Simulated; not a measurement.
**Charge state −1 of N_i (void) in SiO2 (P3_121)**

One charge state (−1) of a interstitial in SiO2 (P3_121), run in a cell of 72 host atoms with 1 N put in.

Calculated with an electronic-structure code; plane-wave PAW DFT, r2SCAN; relaxation and single points of a defect supercell at fixed charge in a uniform background.

**1. Set-up**

The cell holds 73 atoms: 24 Si, 48 O and 1 N. Its edges and angles: a = 9.842 Å, b = 9.842 Å, c = 10.833 Å, α = 90.0°, β = 90.0°, γ = 120.0°. It derives from SiO2 (space group P3_121). Nearest the centre at fractional (1.000, 0.173, 0.083): N73 at 0.00 Å, O54 at 2.26 Å, O6 at 2.26 Å, O59 at 2.27 Å, O7 at 2.27 Å, O13 at 2.39 Å, O44 at 2.39 Å, Si1 at 2.47 Å. The cell carries charge −1.

Coordinates:

```xyz
73
Lattice="9.8422 0.0000 0.0000 -4.9211 8.5236 0.0000 0.0000 0.0000 10.8331" Properties=species:S:1:pos:R:3 pbc="T T T"
Si    1.3066    2.2631    0.0000
Si   -1.1539    1.9987    3.6110
Si    2.3079    0.0000    1.8055
O     0.3072    1.7610    4.2497
O     0.7818    3.6474    0.6387
O    -1.0891    3.1152    2.4442
O     1.3715    1.1466    1.1668
O     3.2424    0.6144    2.9723
O     2.7678    2.5008    4.7778
Si    1.3066    2.2631    5.4165
Si   -1.1539    1.9987    9.0276
Si    2.3079    0.0000    7.2220
O     0.3072    1.7610    9.6663
O     0.7818    3.6474    6.0552
O    -1.0891    3.1152    7.8608
O     1.3715    1.1466    6.5833
O     3.2424    0.6144    8.3889
O     2.7678    2.5008   10.1944
Si   -1.1539    6.5249    0.0000
Si   -3.6145    6.2605    3.6110
Si   -0.1527    4.2618    1.8055
O    -2.1533    6.0228    4.2497
O    -1.6787    7.9092    0.6387
O    -3.5496    7.3770    2.4442
O    -1.0891    5.4084    1.1668
O     0.7818    4.8762    2.9723
O     0.3072    6.7626    4.7778
Si   -1.1539    6.5249    5.4165
Si   -3.6145    6.2605    9.0276
Si   -0.1527    4.2618    7.2220
O    -2.1533    6.0228    9.6663
O    -1.6787    7.9092    6.0552
O    -3.5496    7.3770    7.8608
O    -1.0891    5.4084    6.5833
O     0.7818    4.8762    8.3889
O     0.3072    6.7626   10.1944
Si    6.2277    2.2631    0.0000
Si    3.7672    1.9987    3.6110
Si    7.2290    0.0000    1.8055
O     5.2283    1.7610    4.2497
O     5.7029    3.6474    0.6387
O     3.8320    3.1152    2.4442
O     6.2926    1.1466    1.1668
O     8.1635    0.6144    2.9723
O     7.6889    2.5008    4.7778
Si    6.2277    2.2631    5.4165
Si    3.7672    1.9987    9.0276
Si    7.2290    0.0000    7.2220
O     5.2283    1.7610    9.6663
O     5.7029    3.6474    6.0552
O     3.8320    3.1152    7.8608
O     6.2926    1.1466    6.5833
O     8.1635    0.6144    8.3889
O     7.6889    2.5008   10.1944
Si    3.7672    6.5249    0.0000
Si    1.3066    6.2605    3.6110
Si    4.7684    4.2618    1.8055
O     2.7678    6.0228    4.2497
O     3.2424    7.9092    0.6387
O     1.3715    7.3770    2.4442
O     3.8320    5.4084    1.1668
O     5.7029    4.8762    2.9723
O     5.2283    6.7626    4.7778
Si    3.7672    6.5249    5.4165
Si    1.3066    6.2605    9.0276
Si    4.7684    4.2618    7.2220
O     2.7678    6.0228    9.6663
O     3.2424    7.9092    6.0552
O     1.3715    7.3770    7.8608
O     3.8320    5.4084    6.5833
O     5.7029    4.8762    8.3889
O     5.2283    6.7626   10.1944
N     8.9886    1.4785    0.9028
```

The host's dielectric constants go in as inputs: (2.49, 2.49, 2.52) for the electrons alone, (4.64, 4.64, 4.86) with the ions, computed on the host (DFPT, PBEsol, on the r2SCAN cell), and a cell off the functional's own equilibrium shifts the ionic part.

The cell's shortest repeat is 9.8 Å.

The total moment is held at 2 μB.

**2. Relaxation, r2SCAN**

Each atom starts 0.05 Å or so off its site in a random direction: a symmetric start keeps its symmetry, and would miss off-centre moves and Jahn–Teller distortions. Forces are taken at one point at (¼, ¼, ¼). The cell holds 1 electron more than the neutral one, with a uniform background that keeps it neutral on the whole. The moment is locked at 2 μB to get this spin state; other moments, where tried, are runs of their own.

Contents of qm1_M2.relax/input.yaml:

```yaml
crystal:
  lattice:
    - [4.92110207, 0.0, 0.0]
    - [-2.46055103, 4.2617994, 0.0]
    - [0.0, 0.0, 5.41653476]
  atoms:
    - { symbol: Si, position: [0.53102872, 0.53102872, 0.0] }
    - { symbol: Si, position: [0.0, 0.46897128, 0.66666667] }
    - { symbol: Si, position: [0.46897128, 0.0, 0.33333333] }
    - { symbol: O, position: [0.26903805, 0.413213, 0.78458424] }
    - { symbol: O, position: [0.586787, 0.85582505, 0.11791757] }
    - { symbol: O, position: [0.14417495, 0.73096195, 0.4512509] }
    - { symbol: O, position: [0.413213, 0.26903805, 0.21541576] }
    - { symbol: O, position: [0.73096195, 0.14417495, 0.5487491] }
    - { symbol: O, position: [0.85582505, 0.586787, 0.88208243] }
  supercell: [2, 2, 2]
  defects:
    - { interstitial: { symbol: "N", position: [1.0, 0.173454, 0.083333] } }
total_charge: -1
basis:
  ecutwfc: 500
  xc_grid: 2
hamiltonian:
  xc: r2scan
  pseudopotentials: { kind: paw, paw: { folder: soft_1 } }
kpoints:
  mp_grid: { grid: [1, 1, 1], shift: [0.25, 0.25, 0.25] }
magnetization:
  spin_polarized: true
  initial_magnetization: 2
  spin_locking: { lock_magnetization: hard }
scf:
  occupations: { method: fixed }
  max_iter: 100
output:
  forces: true
  charged_corrections: { epsilon: [2.49, 2.49, 2.52], static_epsilon: [4.64, 4.64, 4.86] }
relax:
  f_tol: 0.02
  max_steps: 80
  random_displacement: { amplitude: 0.05, seed: 8320 }
checkpoint:
  write: "../qm1_M2.relax.run"
  compress: false
  write_wavefunctions: true
  write_every: 100000
```

Started as:

```
> dft run input.yaml --threads 4 --pin off --max-ram 15073MiB --backend cpu --events-out ev --progress --plain --runs-dir out
```

Numbers of over 12 decimals in the logs are rounded to 6 here.

Output:

```text
[... repeated set-up lines and file paths are left out, and long positions are rounded to six places ...]
Warning: This run holds its total moment fixed (magnetization.spin_locking.lock_magnetization: hard) and mixes its density by anderson or broyden (scf.mixing.algorithm, typed or taken by auto). [...]
Engine: dft, x86_64-unknown-linux-gnu
Pseudopotentials: kind: paw
Pseudopotential: Si, paw, valence charge 4, recommended cutoff 500 eV (meta_gga), soft_1/Si.paw
Pseudopotential: O, paw, valence charge 6, recommended cutoff 500 eV (meta_gga), soft_1/O.paw
Pseudopotential: N, paw, valence charge 5, recommended cutoff 500 eV (meta_gga), soft_1/N.paw
Functional definition: r2SCAN
  parameter k0 = 0.174
  parameter k1 = 0.065
  parameter a1 = 4.9479
  exchange = r2scan_x(k0 = k0, k1 = k1, a1 = a1)
  correlation = r2scan_c
Crystal: 73 atoms, lattice volume = 908.797 Å³
Basis set: ecut = 500 eV, 23025 PW (Γ), exchange–correlation on 144×144×160 points (8 copies of the dense FFT grid, shifted against one another)
Bands: 269, of which v1, the nominal top of the filled ones, is band 195 counted from 1 (194 counted from 0)
Symmetry: 1 space group operations
k-points: 1
Non-local potential: Si, projectors of the file, l = 0: 2, l = 1: 2, l = 2: 1
Non-local potential: O, projectors of the file, l = 0: 2, l = 1: 2, l = 2: 1
Non-local potential: N, projectors of the file, l = 0: 2, l = 1: 2, l = 2: 1
PAW form: soft (Blöchl's): semilocal exchange-correlation on the pseudo side does not see the compensation charge
PAW frozen core: Si, regenerated for the run's functional (the file was generated under x = pbe(κ = 0.804, μ = 0.219515), c = pbe(β = 0.066725))
PAW frozen core: O, regenerated for the run's functional (the file was generated under x = pbe(κ = 0.804, μ = 0.219515), c = pbe(β = 0.066725))
PAW frozen core: N, regenerated for the run's functional (the file was generated under x = pbe(κ = 0.804, μ = 0.219515), c = pbe(β = 0.066725))
PAW one-centre angular grid: Si, 302 points (default); XC on 160 Gauss nodes
PAW one-centre angular grid: O, 302 points (default); XC on 160 Gauss nodes
PAW one-centre angular grid: N, 302 points (default); XC on 160 Gauss nodes
Initial density: superposition of atomic densities (chi_scale 0.1, normalization cell, long waves kept (reshape's long-wave potential 0.06 eV rms))
Starting moments: Σ|m| = 2 μB on 73 of 73 sites
Initial wavefunctions: pseudopotential atomic-orbital guess
Functional: x = r2scan, c = r2scan; τ floored in thin density (d = 2e-4 eV/Å³)
SCF iter   1: F=—  HF=-43115.230071 eV  |F-HF|=—  |Δ(HF+E_count)|=         —  Δρ=6.59e-2 (↑6.59e-2 ↓6.55e-2)  dr2=1.37e2  dr2_τ=4.25e0  dr2_m=2.24e0  M=2.000 μB ∫|m|=2.103 μB  β_m=1.20  ethr=3.10e-3  ⟨swp⟩=5.0  Hψ=1750  notcnv=0  defer=140
preconditioner: auto → Resta (q_TF=auto, 2.370 Å⁻¹)  ε∞=3.0  [insulator: Δε(μ)=0.807 eV  Ē_g=15.070 eV  n_scr=212 (ndim 8)  ℏωp=21.1 eV  f_vac=0.005  ε∞_Penn≈3.0]
spin=Collinear: Resta preconditioning applied to the charge; magnetization (m = ρ↑ − ρ↓) channel mixes plain (no charge-response kernel on spin).
SCF iter   2: F=—  HF=-43091.096461 eV  |F-HF|=—  |Δ(HF+E_count)|=    2.41e1  Δρ=3.28e-2 (↑3.24e-2 ↓3.28e-2)  dr2=3.77e1  dr2_τ=3.97e-1  dr2_m=1.65e-2  M=2.000 μB ∫|m|=2.163 μB  β_m=1.20  ethr=3.10e-3  ⟨swp⟩=3.5  Hψ=962  notcnv=0  defer=142  κ⁻¹=1.0e0(r=1)
SCF iter   3: F=—  HF=-43088.742324 eV  |F-HF|=—  |Δ(HF+E_count)|=    2.35e0  Δρ=1.65e-2 (↑1.65e-2 ↓1.65e-2)  dr2=5.27e0  dr2_τ=9.45e-2  dr2_m=1.51e-2  M=2.000 μB ∫|m|=2.155 μB  β_m=1.20  ethr=3.10e-3  ⟨swp⟩=3.0  Hψ=932  notcnv=0  defer=141  κ⁻¹=6.7e-2(r=2)
SCF iter   4: F=—  HF=-43089.436177 eV  |F-HF|=—  |Δ(HF+E_count)|=   6.94e-1  Δρ=1.05e-2 (↑1.05e-2 ↓1.04e-2)  dr2=1.77e0  dr2_τ=4.02e-2  dr2_m=3.52e-3  M=2.000 μB ∫|m|=2.184 μB  β_m=1.20  ethr=1.35e-3  ⟨swp⟩=2.0  Hψ=713  notcnv=0  defer=142  κ⁻¹=8.8e-3(r=3)
SCF iter   5: F=—  HF=-43089.750920 eV  |F-HF|=—  |Δ(HF+E_count)|=   3.15e-1  Δρ=2.07e-3 (↑1.79e-3 ↓2.07e-3)  dr2=8.48e-2  dr2_τ=2.18e-3  dr2_m=4.88e-3  M=2.000 μB ∫|m|=2.173 μB  β_m=1.20  ethr=4.55e-4  ⟨swp⟩=3.0  Hψ=753  notcnv=0  defer=144  κ⁻¹=1.1e-3(r=4)
SCF iter   6: F=—  HF=-43089.786059 eV  |F-HF|=—  |Δ(HF+E_count)|=   3.51e-2  Δρ=9.78e-4 (↑9.78e-4 ↓9.76e-4)  dr2=2.41e-2  dr2_τ=5.64e-4  dr2_m=2.61e-4  M=2.000 μB ∫|m|=2.152 μB  β_m=1.20  ethr=2.17e-5  ⟨swp⟩=2.0  Hψ=776  notcnv=0  defer=144  κ⁻¹=2.7e-4(r=5)
SCF iter   7: F=—  HF=-43089.797616 eV  |F-HF|=—  |Δ(HF+E_count)|=   1.16e-2  Δρ=5.67e-4 (↑5.47e-4 ↓5.67e-4)  dr2=6.80e-3  dr2_τ=1.66e-4  dr2_m=6.86e-5  M=2.000 μB ∫|m|=2.148 μB  β_m=1.20  ethr=6.18e-6  ⟨swp⟩=2.0  Hψ=674  notcnv=0  defer=144  κ⁻¹=2.6e-5(r=6)
SCF iter   8: F=—  HF=-43089.802846 eV  |F-HF|=—  |Δ(HF+E_count)|=   5.23e-3  Δρ=1.83e-4 (↑1.82e-4 ↓1.83e-4)  dr2=8.75e-4  dr2_τ=1.95e-5  dr2_m=2.21e-5  M=2.000 μB ∫|m|=2.147 μB  β_m=1.20  ethr=1.74e-6  ⟨swp⟩=2.0  Hψ=742  notcnv=0  defer=144  κ⁻¹=1.1e-5(r=7)
SCF iter   9: F=—  HF=-43089.803675 eV  |F-HF|=—  |Δ(HF+E_count)|=   8.30e-4  Δρ=8.04e-5 (↑8.04e-5 ↓8.03e-5)  dr2=1.58e-4  dr2_τ=3.12e-6  dr2_m=1.42e-6  M=2.000 μB ∫|m|=2.146 μB  β_m=1.20  ethr=2.24e-7  ⟨swp⟩=2.0  Hψ=670  notcnv=0  defer=144  κ⁻¹=1.2e-6(r=8)
SCF iter  10: F=—  HF=-43089.803766 eV  |F-HF|=—  |Δ(HF+E_count)|=   9.08e-5  Δρ=4.24e-5 (↑4.24e-5 ↓4.19e-5)  dr2=3.98e-5  dr2_τ=1.03e-6  dr2_m=3.22e-7  M=2.000 μB ∫|m|=2.146 μB  β_m=1.20  ethr=4.04e-8  ⟨swp⟩=2.0  Hψ=682  notcnv=0  defer=144  κ⁻¹=8.7e-7(r=8)
SCF iter  11: F=-43089.803804 eV  HF=-43089.803800 eV  |F-HF|=4.77e-6  |Δ(HF+E_count)|=   3.35e-5  Δρ=1.47e-5 (↑1.45e-5 ↓1.47e-5)  dr2=4.64e-6  dr2_τ=1.32e-7  dr2_m=6.81e-8  M=2.000 μB ∫|m|=2.147 μB  ethr=2.56e-9  ⟨swp⟩=2.0  Hψ=1631  notcnv=0
SCF 1 converged in 11 iterations: F = -43089.803804 eV  dr2 = 4.64e-6
  greatest PAW one-centre occupation: 0.879 electrons in one spin orbital (limit 2), on the O atom at site 6 (counted from 0), in its partial waves of l = 0
relax step   1: F+E_penalty+E_count = -43089.80380444 eV  Δ(F+E_penalty+E_count) = +0.000e0 eV  max|allowed force component| = 4.683e0 eV/Å  Δτ_max = 0.0000 Å  (11 SCF iters, dr2 threshold 1.00e-5 eV, accepted)
[... the SCF cycles and remarks between the steps are left out from here to the last step ...]
relax step   2: F+E_penalty+E_count = -43092.87645788 eV  Δ(F+E_penalty+E_count) = -3.073e0 eV  max|allowed force component| = 3.374e0 eV/Å  Δτ_max = 0.0819 Å  (8 SCF iters, dr2 threshold 1.00e-4 eV, accepted)
relax step   3: F+E_penalty+E_count = -43095.43911202 eV  Δ(F+E_penalty+E_count) = -2.563e0 eV  max|allowed force component| = 1.204e0 eV/Å  Δτ_max = 0.2000 Å  (8 SCF iters, dr2 threshold 1.00e-4 eV, accepted)
relax step   4: F+E_penalty+E_count = -43095.76400254 eV  Δ(F+E_penalty+E_count) = -3.249e-1 eV  max|allowed force component| = 4.316e-1 eV/Å  Δτ_max = 0.2000 Å  (8 SCF iters, dr2 threshold 1.00e-4 eV, accepted)
relax step   5: F+E_penalty+E_count = -43095.87661379 eV  Δ(F+E_penalty+E_count) = -1.126e-1 eV  max|allowed force component| = 3.562e-1 eV/Å  Δτ_max = 0.0750 Å  (8 SCF iters, dr2 threshold 2.37e-5 eV, accepted)
relax step   6: F+E_penalty+E_count = -43095.91611967 eV  Δ(F+E_penalty+E_count) = -3.951e-2 eV  max|allowed force component| = 1.245e-1 eV/Å  Δτ_max = 0.0509 Å  (7 SCF iters, dr2 threshold 1.63e-5 eV, accepted)
relax step   7: F+E_penalty+E_count = -43095.92255000 eV  Δ(F+E_penalty+E_count) = -6.430e-3 eV  max|allowed force component| = 9.396e-2 eV/Å  Δτ_max = 0.0541 Å  (9 SCF iters, dr2 threshold 1.89e-6 eV, accepted)
relax step   8: F+E_penalty+E_count = -43095.92845747 eV  Δ(F+E_penalty+E_count) = -5.907e-3 eV  max|allowed force component| = 4.379e-2 eV/Å  Δτ_max = 0.0291 Å  (7 SCF iters, dr2 threshold 1.08e-6 eV, accepted)
relax step   9: F+E_penalty+E_count = -43095.92953310 eV  Δ(F+E_penalty+E_count) = -1.076e-3 eV  max|allowed force component| = 1.239e-2 eV/Å  Δτ_max = 0.0140 Å  (8 SCF iters, dr2 threshold 4.16e-7 eV, accepted)
iter 1 solved again at ethr=5.41e-11 eV; its pass at ethr=3.10e-3 eV (dr2=2.11e-7 eV) is discarded
SCF iter   1: F=—  HF=-43095.929533 eV  |F-HF|=—  |Δ(HF+E_count)|=         —  Δρ=3.39e-6 (↑3.39e-6 ↓3.31e-6)  dr2=2.11e-7  dr2_τ=5.98e-9  dr2_m=8.90e-10  M=2.000 μB ∫|m|=2.152 μB  β_m=1.20  ethr=5.41e-11  ⟨swp⟩=1.0  Hψ=1224  notcnv=0  defer=138
SCF iter   2: F=—  HF=-43095.929533 eV  |F-HF|=—  |Δ(HF+E_count)|=   1.08e-7  Δρ=2.47e-6 (↑2.46e-6 ↓2.47e-6)  dr2=1.28e-7  dr2_τ=3.20e-9  dr2_m=3.37e-11  M=2.000 μB ∫|m|=2.152 μB  β_m=1.20  ethr=5.41e-11  ⟨swp⟩=1.0  Hψ=400  notcnv=0  defer=138  κ⁻¹=1.0e0(r=1)
SCF iter   3: F=-43095.929533 eV  HF=-43095.929533 eV  |F-HF|=1.02e-8  |Δ(HF+E_count)|=   1.64e-7  Δρ=5.14e-7 (↑4.91e-7 ↓5.14e-7)  dr2=9.71e-9  dr2_τ=2.99e-10  dr2_m=1.66e-10  M=2.000 μB ∫|m|=2.152 μB  ethr=2.56e-11  ⟨swp⟩=3.0  Hψ=1296  notcnv=0
SCF 10 converged in 3 iterations: F = -43095.929533 eV  dr2 = 9.71e-9
relax step  10: F+E_penalty+E_count = -43095.92953313 eV  Δ(F+E_penalty+E_count) = -3.595e-8 eV  max|allowed force component| = 1.240e-2 eV/Å  Δτ_max = 0.0000 Å  (3 SCF iters, accepted)
NSCF: frozen V_eff on 1 k-points
the band table was solved once a step of the walk had ended and its energy, with any forces and stress, was formed, with the checks that follow a solve (2914 applications of the Hamiltonian). They found nothing against the state; [...]
iter 1 solved again at ethr=2.51e-12 eV; its pass at ethr=3.10e-3 eV (dr2=9.79e-9 eV) is discarded
SCF iter   1: F=—  HF=-43095.929533 eV  |F-HF|=—  |Δ(HF+E_count)|=         —  Δρ=5.14e-7 (↑4.91e-7 ↓5.14e-7)  dr2=9.72e-9  dr2_τ=2.99e-10  dr2_m=1.66e-10  M=2.000 μB ∫|m|=2.152 μB  β_m=1.20  ethr=2.51e-12  ⟨swp⟩=3.0  Hψ=1905  notcnv=0
SCF iter   2: F=-43095.929533 eV  HF=-43095.929533 eV  |F-HF|=5.01e-9  |Δ(HF+E_count)|=   5.89e-9  Δρ=3.56e-7 (↑3.56e-7 ↓3.55e-7)  dr2=5.87e-9  dr2_τ=3.98e-11  dr2_m=7.65e-12  M=2.000 μB ∫|m|=2.152 μB  ethr=2.49e-12  ⟨swp⟩=2.5  Hψ=852  notcnv=0
SCF 11 converged in 2 iterations: F = -43095.929533 eV  dr2 = 5.87e-9
NSCF: frozen V_eff on 1 k-points
the band table was solved once a step of the walk had ended and its energy, with any forces and stress, was formed, with the checks that follow a solve (1860 applications of the Hamiltonian). They found nothing against the state; [...]
SCF converged after 2 iterations
Stability not checked: this state was not tested for a lower state beside it, because the mixer in use, unlike msr1, does not test its closes by its own steps (another_mixer; see scf.mixing.algorithm and scf.lower_state_search)
Magnetization: 2.0000 μB (196.0000 up, 194.0000 down)
Absolute magnetization: 2.1522 μB (∫|ρ↑−ρ↓|, with the PAW one-centre terms)
Spin contamination: 0.0126 ħ² per cell (⟨S²⟩ above its minimum at these occupations)
Per-site moments (μB) at R_I (Å): [(-0.00530022, 0.675287), (-0.00035356, 0.660615), (0.000352814, 0.651954), [... 70 left out ...]
Free energy (F): -43095.929533 eV
Harris-Foulkes:  -43095.929533 eV  (|F-HF|=5.01e-9)
Internal energy: -43095.929533 eV  (E = F + TS)
E sigma→0 (E₀):  -43095.929533 eV
Fermi energy:    3.687974 (↑ 3.336983, ↓ 3.687974) eV
--- Per-component energies (eV) ---
  E_band       = -1899.260697
  E_kinetic    = 9547.031641
  E_local      = -23595.616723  (includes V_loc(G=0)·N_el)
  E_nonlocal   = 3030.645794
  E_hartree    = 8669.105056
  E_xc         = -4790.450767
  E_vxc        = -6319.865041  (∫ρ·V_xc dr)
  E_paw        = -20536.030022  (= ΣΔE_a)
  E_vpaw       = -2293.905693  (= ΣTr[D̂ρ^β])
  E_aug_tail   = 0.013622  (compensation charges beyond the density's cutoff)
  E_vtau       = 394.225357  (kinetic-family band-sum trace: ∫τ·v_τ [+ j·A + Jᵃ·Aᵃ] dr)
  E_ewald      = -15417.231001
  E_core_change = -3.397133  (= ΣΔE_core)
  E_smearing   = -0.000000  (= −TS)
  E_closure    = 0.000000  (closes the sum)
  E_deformation_potential = -11.970995  (in the stress; not in F)
  Σ components = -43095.929533   (vs F -43095.929533, Δ=0.00e0)
--- Forces (eV/Å), atoms counted from 1 ---
  atom   1  Si     0.01241980     0.00185144    -0.00881156
  atom   2  Si    -0.00057928     0.00463089     0.00951198
  [... 2 atoms left out ...]
  atom   5  O     -0.00052741    -0.00072346    -0.00798852
  atom   6  O      0.00064595     0.00282290    -0.00065045
  atom   7  O     -0.01219476    -0.00131060     0.00688828
  [... 5 atoms left out ...]
  atom  13  O      0.00084701    -0.00170850     0.00137340
  [... 25 atoms left out ...]
  atom  39  Si    -0.00680089    -0.00880539    -0.00424230
  [... 4 atoms left out ...]
  atom  44  O      0.00160335    -0.00359388    -0.00278251
  [... 9 atoms left out ...]
  atom  54  O      0.00036354     0.00058310    -0.00265359
  [... 4 atoms left out ...]
  atom  59  O     -0.00083413     0.01077276     0.00262126
  [... 13 atoms left out ...]
  atom  73  N      0.00568172    -0.00741712     0.01016650
  max |Σ_I F_I| component: 4.42e-3 eV/Å
--- Charged-cell corrections in eV (Makov–Payne, q = -1.000 e, ε = [4.640, 4.640, 4.860]) ---
  F (periodic)     = -43095.929533  (uncorrected; the corrections below are reported, never added to it)
  E_corr1          = +0.447975  (monopole, q²α_M/2ε̄L, of the cell on which ε is isotropic)
  F Makov-Payne    = -43095.481559  (F + E_corr1; no measured alignment; for a localised charge, not one spread in a band: unchecked)
  no potential alignment in this run, which stands beside a crystal: run the host's input off dft write-host-input, and read the two finished runs by dft place-levels (neither reads a slab, a wire or a sheet, whose cell leaves a vacuum)
--- Band table (eV) ---
  k-point 0 ↑: bands = ["-18.1581", "-18.0246", "-18.0017", "-17.9250", [... 261 left out ...] "15.0956", "15.1518", "15.1963", "15.2316"]
  k-point 0 ↓: bands = ["-18.1555", "-18.0229", "-17.9988", "-17.9223", [... 261 left out ...] "15.1084", "15.1644", "15.2123", "15.2538"]
--- Relaxed structure (10 steps of the walk, 10 accepted, 0 SCFs on fresh bases) ---
  F+E_penalty+E_count = -43095.92953313 eV   max|allowed force component| = 1.240e-2 eV/Å
  atoms:
    - { symbol: Si, position: [0.216763, 0.250959, 0.013433] }
    - { symbol: Si, position: [0.009183, 0.247544, 0.347306] }
    [... 2 atoms left out ...]
    - { symbol: O, position: [0.280942, 0.427780, 0.068168] }
    - { symbol: O, position: [0.084227, 0.394995, 0.253678] }
    - { symbol: O, position: [0.216061, 0.130947, 0.118726] }
    [... 5 atoms left out ...]
    - { symbol: O, position: [0.126022, 0.212088, 0.878452] }
    [... 25 atoms left out ...]
    - { symbol: Si, position: [0.783916, 0.034464, 0.154040] }
    [... 4 atoms left out ...]
    - { symbol: O, position: [0.874775, 0.086602, 0.288844] }
    [... 9 atoms left out ...]
    - { symbol: O, position: [0.916707, 0.311376, 0.913755] }
    [... 4 atoms left out ...]
    - { symbol: O, position: [0.784830, 0.915273, 0.048790] }
    [... 13 atoms left out ...]
    - { symbol: N, position: [0.000493, 0.173511, 0.083515] }
```

The job ended after 6.2 min (4 threads of Intel Xeon Platinum 8259CL at 2.50GHz (Skylake/Cascade Lake), shared host; peak memory 3.7 GiB).

The steps of the relaxation:

| step | energy less that of the first step (eV) | largest force component (eV/Å) |
| --- | --- | --- |
| 1 | 0.0000 | 4.6834 |
| 2 | -3.0727 | 3.3743 |
| 3 | -5.6353 | 1.2044 |
| 4 | -5.9602 | 0.4316 |
| 5 | -6.0728 | 0.3562 |
| 6 | -6.1123 | 0.1245 |
| 7 | -6.1187 | 0.0940 |
| 8 | -6.1247 | 0.0438 |
| 9 | -6.1257 | 0.0124 |
| 10 | -6.1257 | 0.0124 |

The atoms that moved most (Å, from the sites as typed, ahead of the random displacement, the mean shift of all atoms taken out):

```
atom      dx      dy      dz  length
 Si1  -0.412  -0.124   0.141   0.452
Si39   0.313   0.294  -0.141   0.452
 O54  -0.202   0.153  -0.300   0.393
  O6  -0.029   0.252   0.299   0.392
 O60   0.225   0.265  -0.055   0.352
 O18  -0.342  -0.059   0.056   0.352
Si47  -0.268   0.045   0.124   0.299
Si56   0.095   0.254  -0.123   0.298
```

The largest force component ends at 0.0124 eV/Å, within the tolerance of 0.02 eV/Å. The energy fell by 6.13 eV, counted from the randomly displaced start.

Neighbours of N73 at the end:

```csv
atom,distance (Å)
Si1,2.016
Si39,2.021
O7,2.390
O59,2.390
O13,2.477
O44,2.480
O5,2.646
O43,2.647
O54,2.650
O6,2.652
```

(Part 1 of 2 ends here.)

[Logs are printed without paths, hosts, clocks, repeated set-up lines and the standing remarks that a program may print on its own settings, such as how far it seeks lower states.]

[Hosts, paths, dates, database ids (printed as entryN), source tags and the programs' standing remarks are cut or masked in the printed files.]

[A defect's name tells the site on which it was built; relaxed atoms can leave that site.]

[For some hosts the program warned that the k-mesh of the response run may be too coarse for force constants and the static dielectric constant; such warnings are not shown here.]
